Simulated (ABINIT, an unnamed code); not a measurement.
# BaHCl (P4/nmm): G0W0 with ABINIT, start to end

How does a plane-wave GW calculation on BaHCl (P4/nmm) run from the first input to the gap?

Main program and level: ABINIT 10.8.3; LDA and many-body steps on it, plane waves.

### Step 1. The starting structure

It takes space group P4/nmm (No. 129, tetragonal). The conventional cell has a = 4.408 Å, b = 4.408 Å, c = 7.202 Å, α = 90.00°, β = 90.00°, γ = 90.00°. Nearest to Ba lie 4 H at 2.69 Å and 6 Cl at 3.13 to 4.07 Å. H has 4 Ba at 2.69 Å nearest. Cl has 6 Ba at 3.13 to 4.07 Å and 4 H at 3.35 Å nearest. Farther neighbours and most contacts between anions are not listed.

The cell and positions come from the Crystallography Open Database and are kept as given unless a step says otherwise. Spin-orbit coupling is left out unless a step names it.

### Step 2. Ground state

This step: ABINIT 10.8.3; DFT, LDA, plane waves, norm-conserving pseudopotentials.

The ground-state density comes first.

Contents of run.abi:

```
acell 3*1.0 Angstrom
rprim 
  4.408000000000 0.000000000000 0.000000000000
  0.000000000000 4.408000000000 0.000000000000
  0.000000000000 0.000000000000 7.202000000000
ntypat 3
znucl 56 1 17
natom 6
typat 1 1 2 2 3 3
xred 
  0.000000000000 0.500000000000 0.215000000000
  0.500000000000 0.000000000000 0.785000000000
  0.000000000000 0.000000000000 0.000000000000
  0.500000000000 0.500000000000 0.000000000000
  0.000000000000 0.500000000000 0.650000000000
  0.500000000000 0.000000000000 0.350000000000
pp_dirpath "pseudos"
pseudos "Ba.upf, H.upf, Cl.upf"
ecut 31
ngkpt 6 6 4
nshiftk 1
shiftk 0 0 0
kptopt 1
chksymbreak 0
nband 25
occopt 1
tolvrs 1e-10
nstep 60
prtwf 0
optforces 0
optstress 0
indata_prefix "in"
outdata_prefix "out"
tmpdata_prefix "tmp"
```

On the command line:

```bash
> OMP_NUM_THREADS=1 mpirun -n 4 abinit run.abi > log
```

Numbers of over 12 decimals in the logs are rounded to 6 here.

Log:

```text
.Version 10.8.3 of ABINIT. v10.8.2 released Aug 2026.

 Symmetries : space group P4/n m m (#129); Bravais tP (primitive tetrag.)
================================================================================
 Values of the parameters that define the memory need of the present run
     intxc =       0    ionmov =       0      iscf =       7    lmnmax =       6
     lnmax =       6     mgfft =      72  mpssoang =       3    mqgrid =    3412
     natom =       6  nloc_mem =       1    nspden =       1   nspinor =       1
    nsppol =       1      nsym =      16    n1xccc =    2501    ntypat =       3
    occopt =       1   xclevel =       1
-    mband =          25        mffmem =           1         mkmem =           8
       mpw =        7818          nfft =      145800          nkpt =          30
================================================================================
  Rough estimation (10% accuracy) of disk space for files :
================================================================================

--------------------------------------------------------------------------------
------------- Echo of variables that govern the present computation ------------
--------------------------------------------------------------------------------
 -outvars: echo values of preprocessed input variables --------
            acell      1.8897261259E+00  1.8897261259E+00  1.8897261259E+00 Bohr

      chksymbreak           0
             ecut      3.10000000E+01 Hartree
-          fftalg         312

              ixc       -1012
              kpt      0.00000000E+00  0.00000000E+00  0.00000000E+00
                       1.66666667E-01  0.00000000E+00  0.00000000E+00
                       3.33333333E-01  0.00000000E+00  0.00000000E+00
                       5.00000000E-01  0.00000000E+00  0.00000000E+00
                       1.66666667E-01  1.66666667E-01  0.00000000E+00
                       3.33333333E-01  1.66666667E-01  0.00000000E+00
                       5.00000000E-01  1.66666667E-01  0.00000000E+00
                       3.33333333E-01  3.33333333E-01  0.00000000E+00
                       5.00000000E-01  3.33333333E-01  0.00000000E+00
   [... 19 further rows ...]
                       5.00000000E-01  3.33333333E-01  5.00000000E-01
                       5.00000000E-01  5.00000000E-01  5.00000000E-01
         kptrlatt        6    0    0      0    6    0      0    0    4
          kptrlen      4.99794766E+01
P           mkmem           8
            natom           6
            nband          25
            ngfft          45      45      72
             nkpt          30
            nstep          60
             nsym          16
           ntypat           3
              occ      2.000000  2.000000  2.000000  2.000000  2.000000  2.000000
                       2.000000  2.000000  2.000000  2.000000  2.000000  2.000000
                       2.000000  2.000000  2.000000  2.000000  2.000000  2.000000
                       0.000000  0.000000  0.000000  0.000000  0.000000  0.000000
                       0.000000
        optforces           0
        optstress           0
            prtwf           0
            rprim      4.4080000000E+00  0.0000000000E+00  0.0000000000E+00
[...]
spgroup         129

           tolvrs      1.00000000E-10

             xred      0.0000000000E+00  5.0000000000E-01  2.1500000000E-01
[...]
znucl       56.00000    1.00000   17.00000

================================================================================

 chkinp: Checking input parameters for consistency.

================================================================================
== DATASET  1 ==================================================================
-   mpi_nproc: 4, omp_nthreads: 1 (-1 if OMP is not activated)

--- !DatasetInfo
iteration_state: {dtset: 1, }
dimensions: {natom: 6, nkpt: 30, mband: 25, nsppol: 1, nspinor: 1, nspden: 1, mpw: 7818, }
cutoff_energies: {ecut:  31.0, pawecutdg:  -1.0, }
electrons: {nelect:   3.60000000E+01, charge:   0.00000000E+00, occopt:   1.00000000E+00, tsmear:   1.00000000E-02, }

 Real(R)+Recip(G) space primitive vectors, cartesian coordinates (Bohr,Bohr^-1):
 R(1)=  8.3299128  0.0000000  0.0000000  G(1)=  0.1200493  0.0000000  0.0000000
 R(2)=  0.0000000  8.3299128  0.0000000  G(2)=  0.0000000  0.1200493  0.0000000
 R(3)=  0.0000000  0.0000000 13.6098076  G(3)=  0.0000000  0.0000000  0.0734764
 Unit cell volume ucvol=  9.4434980E+02 bohr^3
 Angles (23,13,12)=  9.00000000E+01  9.00000000E+01  9.00000000E+01 degrees

 getcut: wavevector=  0.0000  0.0000  0.0000  ngfft=  45  45  72
         ecut(hartree)=     31.000   => boxcut(ratio)=   2.10749

--- Pseudopotential description ------------------------------------------------
- Ba Generated using ONCVPSP code by D. R. Hamann
- 56.00000  10.00000  180309                  znucl, zion, pspdat
12 -1012 2 -1 1912                            pspcod,pspxc,lmax,lloc,mmax
     nproj     2     2     2
  pspatm : epsatm=   25.95172157
         --- l  ekb(1:nproj) -->
[...]
pspatm: atomic psp has been read  and splines computed

- H Generated using ONCVPSP code by D. R. Hamann
-  1.00000   1.00000  180309                  znucl, zion, pspdat
12 -1012 1 -1 1180                            pspcod,pspxc,lmax,lloc,mmax
     nproj     2     1     0
  pspatm : epsatm=    0.35439867
         --- l  ekb(1:nproj) -->
[...]
1   -0.275071
 pspatm: atomic psp has been read  and splines computed

- Cl Generated using ONCVPSP code by D. R. Hamann
- 17.00000   7.00000  180309                  znucl, zion, pspdat
12 -1012 2 -1 1016                            pspcod,pspxc,lmax,lloc,mmax
     nproj     2     2     2
  pspatm : epsatm=    8.88507506
         --- l  ekb(1:nproj) -->
[...]
pspatm: atomic psp has been read  and splines computed

   2.53376606E+03                                ecore*ucvol(ha*bohr**3)
--------------------------------------------------------------------------------

_setup2: Arith. and geom. avg. npw (full set) are    7785.785    7785.767

================================================================================

--- !BeginCycle
iteration_state: {dtset: 1, }
solver: {iscf: 7, nstep: 60, nline: 4, wfoptalg: 0, }
tolerances: {tolvrs: 1.00E-10, }

     iter   Etot(hartree)      deltaE(h)  residm     vres2
 ETOT  1  -90.573292758679    -9.057E+01 4.485E-02 5.854E+02
 ETOT  2  -90.639220363971    -6.593E-02 5.511E-03 9.451E+01
 ETOT  3  -90.642483471803    -3.263E-03 1.045E-03 2.507E+01
 ETOT  4  -90.643260118188    -7.766E-04 1.008E-03 4.910E+00
 ETOT  5  -90.643444925290    -1.848E-04 2.731E-04 2.299E-02
 ETOT  6  -90.643446318555    -1.393E-06 4.272E-04 1.973E-04
 ETOT  7  -90.643446330815    -1.226E-08 1.104E-04 3.459E-05
 ETOT  8  -90.643446332973    -2.158E-09 1.965E-04 9.507E-07
 ETOT  9  -90.643446333038    -6.521E-11 8.000E-05 3.456E-08
 ETOT 10  -90.643446333038    -2.132E-13 1.481E-04 2.301E-09
 ETOT 11  -90.643446333038    -2.132E-13 5.271E-05 5.410E-11

 At SCF step   11       vres2   =  5.41E-11 < tolvrs=  1.00E-10 =>converged.

--- !ResultsGS
iteration_state: {dtset: 1, }
comment   : Summary of ground state results
lattice_vectors:
- [  8.3299128,   0.0000000,   0.0000000, ]
- [  0.0000000,   8.3299128,   0.0000000, ]
- [  0.0000000,   0.0000000,  13.6098076, ]
lattice_lengths: [   8.32991,    8.32991,   13.60981, ]
lattice_angles: [ 90.000,  90.000,  90.000, ] # degrees, (23, 13, 12)
lattice_volume:   9.4434980E+02
convergence: {deltae: -2.132E-13, res2:  5.410E-11, residm:  5.271E-05, diffor:  0.000E+00, }
etotal    :  -9.06434463E+01
entropy   :   0.00000000E+00
fermie    :   1.05311954E-01
cartesian_stress_tensor: null
pressure_GPa: null
xred      :
- [  0.0000E+00,   5.0000E-01,   2.1500E-01, Ba]
- [  5.0000E-01,   0.0000E+00,   7.8500E-01, Ba]
- [  0.0000E+00,   0.0000E+00,   0.0000E+00,  H]
- [  5.0000E-01,   5.0000E-01,   0.0000E+00,  H]
- [  0.0000E+00,   5.0000E-01,   6.5000E-01, Cl]
- [  5.0000E-01,   0.0000E+00,   3.5000E-01, Cl]
cartesian_forces: null
force_length_stats: {min: null, max: null, mean: null, }

 Integrated electronic density in atomic spheres:
 ------------------------------------------------
 Atom  Sphere_radius  Integrated_density
[...]
================================================================================

 ----iterations are completed or convergence reached----

 Mean square residual over all n,k,spin=   33.711E-08; max=  52.705E-06
 reduced coordinates (array xred) for    6 atoms
[...]
0.500000000000      0.000000000000      0.785000000000
       0.000000000000      0.000000000000      0.000000000000
       0.500000000000      0.500000000000      0.000000000000
       0.000000000000      0.500000000000      0.650000000000
       0.500000000000      0.000000000000      0.350000000000
 rms dE/dt=  0.0000E+00; max dE/dt=  0.0000E+00; dE/dt below (all hartree)
    1       0.000000000000      0.000000000000      0.000000000000
    2       0.000000000000      0.000000000000      0.000000000000
    3       0.000000000000      0.000000000000      0.000000000000
    4       0.000000000000      0.000000000000      0.000000000000
    5       0.000000000000      0.000000000000      0.000000000000
    6       0.000000000000      0.000000000000      0.000000000000

 cartesian coordinates (angstrom) at end:
    1      0.000000     2.204000     1.548430
    2      2.204000     0.000000     5.653570
    3      0.000000     0.000000     0.000000
    4      2.204000     2.204000     0.000000
    5      0.000000     2.204000     4.681300
    6      2.204000     0.000000     2.520700
 length scales=  1.889726125908  1.889726125908  1.889726125908 bohr
              =  1.000000000000  1.000000000000  1.000000000000 angstroms
 prteigrs : about to open file out_EIG
 Fermi (or HOMO) energy (hartree) =   0.10531   Average Vxc (hartree)=  -0.33956
 Eigenvalues (hartree) for nkpt=  30  k points:
 kpt#   1, nband= 25, wtk=  0.00694, kpt=  0.0000  0.0000  0.0000 (reduced coord)
  -0.84670   -0.84500   -0.41844   -0.40499   -0.30409   -0.29929   -0.29929   -0.29567
  -0.29425   -0.29425    0.00048    0.01512    0.01512    0.02775    0.03654    0.03654
   0.07136    0.09449    0.23801    0.25931    0.28186    0.28186    0.28338    0.29883
   0.31297
 prteigrs : prtvol=0 or 1, do not print more k-points.

--- !EnergyTerms
iteration_state     : {dtset: 1, }
comment             : Components of total free energy in Hartree
kinetic             :  2.51686749977535E+01
hartree             :  1.13335511849552E+01
xc                  : -2.29543489363435E+01
Ewald energy        : -7.02039085570378E+01
psp_core            :  2.68308001139146E+00
local_psp           : -4.80124305413685E+01
non_local_psp       :  1.13419355076113E+01
total_energy        : -9.06434463330384E+01
total_energy_eV     : -2.46653382883516E+03
band_energy         : -8.08738242633067E+00

== END DATASET(S) ==============================================================
================================================================================

 -outvars: echo values of variables after computation  --------
           etotal     -9.0643446333E+01
            nband          25
             nkpt          30
          spgroup         129
 [... the other variables as echoed above ...]

 Calculation completed.
```

Run time: 66 s. Hardware: 4 MPI ranks of Intel Xeon 6975P-C (Granite Rapids), shared host; peak memory 0.48 GiB.

Numbers from this step:

```
total energy               : -2466.5338 eV
gap                        : 3.002 eV
k of the valence top       : 0, 0, 0.5
k of the conduction bottom : 0, 0, 0.5
least direct gap           : 3.002 eV
```

The gap is direct, at (0.000, 0.000, 0.500).

(Part 1 of 3 ends here.)

[Paths, hosts, dates, memory and timing lines, banners, echoed tables and standing remarks are left out of the program output.]

[Logs are printed without paths, hosts, clocks, repeated set-up lines and the standing remarks that a program may print on its own settings, such as how far it seeks lower states.]

[Runs of the session that timed out or met a known fault of the program may be left out.]

[Hosts, paths, dates, database ids (printed as entryN), source tags and the programs' standing remarks are cut or masked in the printed files.]

[G0W0 gaps are taken among the corrected bands and points alone; a level outside them can change the order at an edge.]

[Where the unnamed code stands beside ABINIT at settings called matched, ABINIT's density can come from a denser mesh and the files from another edition; pairs whose starting gaps differed by over 0.03 eV were left out, so agreement reads better than it is.]
